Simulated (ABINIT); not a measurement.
# CsSnBr3 (Pm-3m): G0W0 in ABINIT against the screening cutoff in the self-energy

How does the gap of CsSnBr3 (Pm-3m) converge in the screening cutoff in the self-energy?

Main program and level: ABINIT 10.8.3; PBE and many-body steps on it, plane waves.

**1. Set-up**

Symmetry: Pm-3m, No. 221, cubic system. The conventional cell has a = 5.839 Å, b = 5.839 Å, c = 5.839 Å, α = 90.00°, β = 90.00°, γ = 90.00°. Nearest to Cs lie 12 Br at 4.13 Å. Sn has 6 Br at 2.92 Å nearest. Nearest to Br lie 2 Sn at 2.92 Å and 4 Cs at 4.13 Å. Farther neighbours and most contacts between anions are not listed.

The cell and positions are those that the Materials Project relaxed with its own functionals (PBE, PBE+U or r2SCAN), kept fixed. Spin-orbit coupling is left out unless a step names it.

**2. Screening, 2×2×2 mesh, 616 bands, screening to 217.7 eV**

This step: ABINIT 10.8.3; RPA screening on PBE, plane waves, norm-conserving pseudopotentials.

The RPA dielectric matrix is built and inverted for each q.

Input file run.abi:

```
acell 3*1.0 Angstrom
rprim 
  5.839005610000 0.000000000000 0.000000000000
  0.000000000000 5.839005610000 0.000000000000
  0.000000000000 0.000000000000 5.839005610000
ntypat 3
znucl 55 50 35
natom 5
typat 1 2 3 3 3
xred 
  0.000000000000 0.000000000000 0.000000000000
  0.500000000000 0.500000000000 0.500000000000
  0.500000000000 0.000000000000 0.500000000000
  0.500000000000 0.500000000000 0.000000000000
  0.000000000000 0.500000000000 0.500000000000
pp_dirpath "pseudos"
pseudos "Cs.upf, Sn.upf, Br.upf"
ecut 32
ngkpt 2 2 2
nshiftk 1
shiftk 0 0 0
kptopt 1
chksymbreak 0
istwfk *1
occopt 1
irdwfk 1
optdriver 3
nband 616
ecuteps 8
inclvkb 2
awtr 1
symchi 1
indata_prefix "in"
outdata_prefix "out"
tmpdata_prefix "tmp"
```

Started as:

```
$ OMP_NUM_THREADS=1 mpirun -n 8 abinit run.abi > log
```

What it wrote:

```text
.Version 10.8.3 of ABINIT. v10.8.2 released Aug 2026.

 Symmetries : space group Pm -3 m (#221); Bravais cP (primitive cubic)
[... echo of the input left out ...]
== DATASET  1 ==================================================================
-   mpi_nproc: 8, omp_nthreads: 1 (-1 if OMP is not activated)

--- !DatasetInfo
iteration_state: {dtset: 1, }
dimensions: {natom: 5, nkpt: 4, mband: 616, nsppol: 1, nspinor: 1, nspden: 1, mpw: 11656, }
cutoff_energies: {ecut:  32.0, pawecutdg:  -1.0, }
electrons: {nelect:   4.40000000E+01, charge:   0.00000000E+00, occopt:   1.00000000E+00, tsmear:   1.00000000E-02, }

 SCREENING: Calculation of the susceptibility and dielectric matrices

 Based on a program developped by R.W. Godby, V. Olevano, G. Onida, and L. Reining.
 Incorporated in ABINIT by V. Olevano, G.-M. Rignanese, and M. Torrent.
.Using double precision arithmetic ; gwpc =  8

[... cell and pseudopotentials left out ...]
--------------------------------------------------------------------------------

 ==== K-mesh for the wavefunctions ====
 Number of points in the irreducible wedge :     4
[... list of points left out ...]
 Together with 48 symmetry operations and time-reversal symmetry
 yields     8 points in the full Brillouin Zone.

 ==== Q-mesh for the screening function ====
 Number of points in the irreducible wedge :     4
[... list of points left out ...]
 Together with 48 symmetry operations and time-reversal symmetry
 yields     8 points in the full Brillouin Zone.

 setmesh: FFT mesh size selected  =    45x   45x   45
          total number of points  =        91125

 vcoul_init : cutoff-mode = AUXILIARY_FUNCTION
 q-points for optical limit:   1
     1)      0.000010    0.000020    0.000030

- screening: taking advantage of time-reversal symmetry
- Maximum band index for partially occupied states nbvw = 22
- Remaining bands to be divided among processors   nbcw = 594
- Number of bands treated by each node ~74

 Number of electrons calculated from density =   44.0000; Expected =   44.0000
 average of density, n =  0.032752
 r_s =    1.9389
 omega_plasma =   17.4572 [eV]

 calculating chi0 at frequencies [eV] :
  1    0.000000E+00    0.000000E+00
  2    0.000000E+00    1.745723E+01

--------------------------------------------------------------------------------
  q-point number  1        q = ( 0.000000, 0.000000, 0.000000) [r.l.u.]
--------------------------------------------------------------------------------
[... chi0 elements left out ...]
 For q-point:  0.000010 0.000020 0.000030
  dielectric constant = 109.9804
  dielectric constant without local fields = 137.1858

  Average fulfillment of the sum rule on Im[epsilon] for q-point    1 :    106.07  [%]
[... wings left out ...]
  q-point number  2        q = ( 0.500000, 0.000000, 0.000000) [r.l.u.]
--------------------------------------------------------------------------------
[... chi0 elements left out ...]
  Average fulfillment of the sum rule on Im[epsilon] for q-point    2 :    111.00  [%]

 [... 2 further q-points ...]
```

Wall time 6.6 min (8 MPI ranks of Intel Xeon Platinum 8488C (Sapphire Rapids), shared host); peak memory 7.1 GiB; 52 min of CPU time.

This step gave:

- ε∞ with local fields, on this mesh, along the program's q direction: 110.0
- the same without local fields: 137.2
- plasma frequency: 17.46 eV
- plane waves in the screening matrix: 1419

Local fields lower ε∞ by 20 %. The value itself is an artefact of the mesh, where one narrow direct gap carries too much weight.

**3. 0.8 Ha**

This step: G0W0 on PBE, plane waves, norm-conserving pseudopotentials.

run.abi, as its differences from that of step 2:

```diff
@@ -26,8 +26,17 @@
 irdwfk 1
-optdriver 3
+optdriver 4
 nband 616
-ecuteps 8
-inclvkb 2
-awtr 1
-symchi 1
+gwcalctyp 0
+ecutsigx 32
+symsigma 1
+nkptgw 2
+kptgw 
+  0.5000000000 0.5000000000 0.5000000000
+  0.0000000000 0.0000000000 0.0000000000
+bdgw 
+  19 25
+  20 25
+ecuteps 0.8
+irdscr 1
+ppmodel 1
 indata_prefix "in"
```

What it wrote:

```text
.Version 10.8.3 of ABINIT. v10.8.2 released Aug 2026.

 Symmetries : space group Pm -3 m (#221); Bravais cP (primitive cubic)
[... echo of the input left out ...]
== DATASET  1 ==================================================================
-   mpi_nproc: 8, omp_nthreads: 1 (-1 if OMP is not activated)

--- !DatasetInfo
iteration_state: {dtset: 1, }
dimensions: {natom: 5, nkpt: 4, mband: 616, nsppol: 1, nspinor: 1, nspden: 1, mpw: 11656, }
cutoff_energies: {ecut:  32.0, pawecutdg:  -1.0, }
electrons: {nelect:   4.40000000E+01, charge:   0.00000000E+00, occopt:   1.00000000E+00, tsmear:   1.00000000E-02, }

 SIGMA: Calculation of the GW corrections

 Based on a program developped by R.W. Godby, V. Olevano, G. Onida, and L. Reining.
 Incorporated in ABINIT by V. Olevano, G.-M. Rignanese, and M. Torrent.
.Using double precision arithmetic ; gwpc =  8

[... cell and pseudopotentials left out ...]
--------------------------------------------------------------------------------

 ==== K-mesh for the wavefunctions ====
 Number of points in the irreducible wedge :     4
[... list of points left out ...]
 Together with 48 symmetry operations and time-reversal symmetry
 yields     8 points in the full Brillouin Zone.

 ==== Q-mesh for screening function ====
 Number of points in the irreducible wedge :     4
[... list of points left out ...]
 Together with 48 symmetry operations and time-reversal symmetry
 yields     8 points in the full Brillouin Zone.

 vcoul_init : cutoff-mode = AUXILIARY_FUNCTION
 q-points for optical limit:   1
     1)      0.000010    0.000020    0.000030
 setmesh: FFT mesh size selected  =    60x   60x   60
          total number of points  =       216000

 Number of electrons calculated from density =   44.0000; Expected =   44.0000
 average of density, n =  0.032752
 r_s =    1.9389
 omega_plasma =   17.4572 [eV]

 === KS Band Gaps ===
  >>>> For spin  1
   Minimum direct gap =   0.5043 [eV], located at k-point      :   0.5000  0.5000  0.5000
   Fundamental gap    =   0.5043 [eV], Top of valence bands at :   0.5000  0.5000  0.5000
                                       Bottom of conduction at :   0.5000  0.5000  0.5000
 SIGMA fundamental parameters:
 PLASMON POLE MODEL  1
 number of plane-waves for SigmaX                11633
 number of plane-waves for SigmaC and W             33
 number of plane-waves for wavefunctions         11633
 number of bands                                   616
 number of independent spin polarizations            1
 number of spinorial components                      1
 number of k-points in IBZ                           4
 number of q-points in IBZ                           4
 number of symmetry operations                      48
 number of k-points in BZ                            8
 number of q-points in BZ                            8
 number of frequencies for dSigma/dE                 9
 frequency step for dSigma/dE [eV]                0.25
 number of omega for Sigma on real axis              0
 max omega for Sigma on real axis  [eV]           0.00
 zcut for avoiding poles [eV]                     0.10

 EPSILON^-1 parameters (SCR file):
 dimension of the eps^-1 matrix on file           1419
 dimension of the eps^-1 matrix used                33
 number of plane-waves for wavefunctions         11633
 number of bands                                   616
 number of q-points in IBZ                           4
 number of frequencies                               2
 number of real frequencies                          1
 number of imag frequencies                          1

 matrix elements of self-energy operator (all in [eV])

 Perturbative Calculation

--- !SelfEnergy_ee
iteration_state: {dtset: 1, }
kpoint     : [   0.500,    0.500,    0.500, ]
spin       : 1
KS_gap     :    0.504
QP_gap     :    0.696
Delta_QP_KS:    0.192
data: !SigmaeeData |
     Band     E0 <VxcDFT>   SigX SigC(E0)      Z dSigC/dE  Sig(E)    E-E0       E
       19   0.267 -12.879 -16.393   2.887   0.801  -0.249 -13.381  -0.502  -0.235
       20   0.267 -12.879 -16.393   2.887   0.801  -0.249 -13.381  -0.502  -0.235
       21   0.267 -12.879 -16.393   2.887   0.801  -0.249 -13.381  -0.502  -0.235
       22   2.753 -13.763 -15.479   1.868   0.812  -0.232 -13.639   0.124   2.877
       23   3.258  -9.757  -6.396  -2.971   0.811  -0.233  -9.441   0.316   3.573
       24   3.258  -9.757  -6.396  -2.971   0.811  -0.233  -9.441   0.316   3.573
[...]
--- !SelfEnergy_ee
iteration_state: {dtset: 1, }
kpoint     : [   0.000,    0.000,    0.000, ]
spin       : 1
KS_gap     :    5.112
QP_gap     :    5.724
Delta_QP_KS:    0.612
data: !SigmaeeData |
     Band     E0 <VxcDFT>   SigX SigC(E0)      Z dSigC/dE  Sig(E)    E-E0       E
[...]
23   5.013  -6.093  -2.558  -3.416   0.829  -0.207  -5.994   0.099   5.112
       24   6.058  -6.382  -2.748  -3.322   0.831  -0.204  -6.123   0.260   6.318
       25   6.058  -6.382  -2.748  -3.322   0.831  -0.204  -6.123   0.260   6.318

== END DATASET(S) ==============================================================
================================================================================

 -outvars: echo values of variables after computation  --------
           etotal      0.0000000000E+00
            nband         616
             nkpt           4
          spgroup         221
 [... the other variables as echoed above ...]

 Calculation completed.
```

Elapsed: 14 s, on 8 MPI ranks; peak memory 3.4 GiB.

This step gave:

* G0W0 gap on the points computed: 0.6960 eV
* starting gap on the mesh: 0.5042 eV
* k of the valence top: 0.5, 0.5, 0.5
* k of the conduction bottom: 0.5, 0.5, 0.5
* Z at the valence top: 0.812
* Z at the conduction bottom: 0.811
* least direct G0W0 gap on the computed points: 0.6960 eV

**4. 1.6 Ha**

run.abi, as its differences from that of step 3:

```diff
@@ -38,3 +38,3 @@
   20 25
-ecuteps 0.8
+ecuteps 1.6
 irdscr 1
```

What it wrote:

```text
.Version 10.8.3 of ABINIT. v10.8.2 released Aug 2026.

 Symmetries : space group Pm -3 m (#221); Bravais cP (primitive cubic)
[... echo of the input left out ...]
== DATASET  1 ==================================================================
-   mpi_nproc: 8, omp_nthreads: 1 (-1 if OMP is not activated)

--- !DatasetInfo
iteration_state: {dtset: 1, }
dimensions: {natom: 5, nkpt: 4, mband: 616, nsppol: 1, nspinor: 1, nspden: 1, mpw: 11656, }
cutoff_energies: {ecut:  32.0, pawecutdg:  -1.0, }
electrons: {nelect:   4.40000000E+01, charge:   0.00000000E+00, occopt:   1.00000000E+00, tsmear:   1.00000000E-02, }

 SIGMA: Calculation of the GW corrections

 Based on a program developped by R.W. Godby, V. Olevano, G. Onida, and L. Reining.
 Incorporated in ABINIT by V. Olevano, G.-M. Rignanese, and M. Torrent.
.Using double precision arithmetic ; gwpc =  8

[... cell and pseudopotentials left out ...]
--------------------------------------------------------------------------------

 ==== K-mesh for the wavefunctions ====
 Number of points in the irreducible wedge :     4
[... list of points left out ...]
 Together with 48 symmetry operations and time-reversal symmetry
 yields     8 points in the full Brillouin Zone.

 ==== Q-mesh for screening function ====
 Number of points in the irreducible wedge :     4
[... list of points left out ...]
 Together with 48 symmetry operations and time-reversal symmetry
 yields     8 points in the full Brillouin Zone.

 vcoul_init : cutoff-mode = AUXILIARY_FUNCTION
 q-points for optical limit:   1
     1)      0.000010    0.000020    0.000030
 setmesh: FFT mesh size selected  =    60x   60x   60
          total number of points  =       216000

 Number of electrons calculated from density =   44.0000; Expected =   44.0000
[...]
number of omega for Sigma on real axis              0
 max omega for Sigma on real axis  [eV]           0.00
 zcut for avoiding poles [eV]                     0.10

 EPSILON^-1 parameters (SCR file):
 dimension of the eps^-1 matrix on file           1419
 dimension of the eps^-1 matrix used               123
 number of plane-waves for wavefunctions         11633
 number of bands                                   616
 number of q-points in IBZ                           4
 number of frequencies                               2
 number of real frequencies                          1
 number of imag frequencies                          1

 matrix elements of self-energy operator (all in [eV])

 Perturbative Calculation

--- !SelfEnergy_ee
iteration_state: {dtset: 1, }
kpoint     : [   0.500,    0.500,    0.500, ]
spin       : 1
KS_gap     :    0.504
QP_gap     :    0.810
Delta_QP_KS:    0.306
data: !SigmaeeData |
     Band     E0 <VxcDFT>   SigX SigC(E0)      Z dSigC/dE  Sig(E)    E-E0       E
       19   0.267 -12.879 -16.393   2.857   0.777  -0.288 -13.389  -0.510  -0.243
       20   0.267 -12.879 -16.393   2.857   0.777  -0.288 -13.389  -0.510  -0.243
       21   0.267 -12.879 -16.393   2.857   0.777  -0.288 -13.389  -0.510  -0.243
[...]
--- !SelfEnergy_ee
iteration_state: {dtset: 1, }
kpoint     : [   0.000,    0.000,    0.000, ]
spin       : 1
KS_gap     :    5.112
QP_gap     :    5.593
Delta_QP_KS:    0.482
data: !SigmaeeData |
     Band     E0 <VxcDFT>   SigX SigC(E0)      Z dSigC/dE  Sig(E)    E-E0       E
[...]
24   6.058  -6.382  -2.748  -3.450   0.826  -0.210  -6.230   0.153   6.210
       25   6.058  -6.382  -2.748  -3.450   0.826  -0.210  -6.230   0.153   6.210

== END DATASET(S) ==============================================================
================================================================================

 -outvars: echo values of variables after computation  --------
           etotal      0.0000000000E+00
            nband         616
             nkpt           4
          spgroup         221
 [... the other variables as echoed above ...]

 Calculation completed.
```

Wall time 17 s (8 MPI ranks); peak memory 3.5 GiB; 2.2 min of CPU time.

This step gave:

```yaml
g0w0_gap_on_the_points_computed: 0.8110 eV
starting_gap_on_the_mesh: 0.5042 eV
k_of_the_valence_top: 0.5, 0.5, 0.5
k_of_the_conduction_bottom: 0.5, 0.5, 0.5
z_at_the_valence_top: 0.788
z_at_the_conduction_bottom: 0.796
least_direct_g0w0_gap_on_the_computed_points: 0.8110 eV
```

**5. 2.8 Ha**

The self-energy is evaluated for the states that the input lists, and the levels follow from it, in one-shot runs by the linearised quasiparticle equation.

run.abi, as its differences from that of step 4:

```diff
@@ -38,3 +38,3 @@
   20 25
-ecuteps 1.6
+ecuteps 2.8
 irdscr 1
```

What it wrote:

```text
.Version 10.8.3 of ABINIT. v10.8.2 released Aug 2026.

 Symmetries : space group Pm -3 m (#221); Bravais cP (primitive cubic)
[... echo of the input left out ...]
== DATASET  1 ==================================================================
-   mpi_nproc: 8, omp_nthreads: 1 (-1 if OMP is not activated)

--- !DatasetInfo
iteration_state: {dtset: 1, }
dimensions: {natom: 5, nkpt: 4, mband: 616, nsppol: 1, nspinor: 1, nspden: 1, mpw: 11656, }
cutoff_energies: {ecut:  32.0, pawecutdg:  -1.0, }
[...]
Band     E0 <VxcDFT>   SigX SigC(E0)      Z dSigC/dE  Sig(E)    E-E0       E
[...]
24   6.058  -6.382  -2.748  -3.504   0.825  -0.213  -6.275   0.107   6.165
       25   6.058  -6.382  -2.748  -3.504   0.825  -0.213  -6.275   0.107   6.165

== END DATASET(S) ==============================================================
================================================================================

 -outvars: echo values of variables after computation  --------
           etotal      0.0000000000E+00
            nband         616
             nkpt           4
          spgroup         221
 [... the other variables as echoed above ...]

 Calculation completed.
```

The job ended after 30 s (8 MPI ranks; peak memory 4.4 GiB; 4 min of CPU time).

This step gave:

* G0W0 gap on the points computed: 1.021 eV
* starting gap on the mesh: 0.5042 eV
* k of the valence top: 0.5, 0.5, 0.5
* k of the conduction bottom: 0.5, 0.5, 0.5
* least direct G0W0 gap on the computed points: 1.021 eV

The gap on the mesh goes from 0.50 eV to 1.02 eV, a correction of +0.52 eV.

**6. 4 Ha**

run.abi, as its differences from that of step 5:

```diff
@@ -38,3 +38,3 @@
   20 25
-ecuteps 2.8
+ecuteps 4
 irdscr 1
```

What it wrote:

```text
.Version 10.8.3 of ABINIT. v10.8.2 released Aug 2026.

 Symmetries : space group Pm -3 m (#221); Bravais cP (primitive cubic)
[... echo of the input left out ...]
== DATASET  1 ==================================================================
-   mpi_nproc: 8, omp_nthreads: 1 (-1 if OMP is not activated)

--- !DatasetInfo
iteration_state: {dtset: 1, }
dimensions: {natom: 5, nkpt: 4, mband: 616, nsppol: 1, nspinor: 1, nspden: 1, mpw: 11656, }
cutoff_energies: {ecut:  32.0, pawecutdg:  -1.0, }
[...]
Band     E0 <VxcDFT>   SigX SigC(E0)      Z dSigC/dE  Sig(E)    E-E0       E
[...]
24   6.058  -6.382  -2.748  -3.515   0.824  -0.213  -6.284   0.099   6.157
       25   6.058  -6.382  -2.748  -3.515   0.824  -0.213  -6.284   0.099   6.157

== END DATASET(S) ==============================================================
================================================================================

 -outvars: echo values of variables after computation  --------
           etotal      0.0000000000E+00
            nband         616
             nkpt           4
          spgroup         221
 [... the other variables as echoed above ...]

 Calculation completed.
```

Elapsed: 50 s, on 8 MPI ranks; peak memory 4.7 GiB.

Numbers from this step:

```
G0W0 gap on the points computed              : 1.085 eV
starting gap on the mesh                     : 0.5042 eV
k of the valence top                         : 0.5, 0.5, 0.5
k of the conduction bottom                   : 0.5, 0.5, 0.5
least direct G0W0 gap on the computed points : 1.085 eV
```

Against the run before, the gap moves by +0.064 eV.

(Continued in part 2 of 2.)

[Paths, hosts, dates, memory and timing lines, banners, echoed tables and standing remarks are left out of the program output.]

[Logs are printed without paths, hosts, clocks, repeated set-up lines and the standing remarks that a program may print on its own settings, such as how far it seeks lower states.]

[Runs of the session that timed out or met a known fault of the program may be left out.]

[Hosts, paths, dates, database ids (printed as entryN), source tags and the programs' standing remarks are cut or masked in the printed files.]

[G0W0 gaps are taken among the corrected bands and points alone; a level outside them can change the order at an edge.]

[Where the unnamed code stands beside ABINIT at settings called matched, ABINIT's density can come from a denser mesh and the files from another edition; pairs whose starting gaps differed by over 0.03 eV were left out, so agreement reads better than it is.]
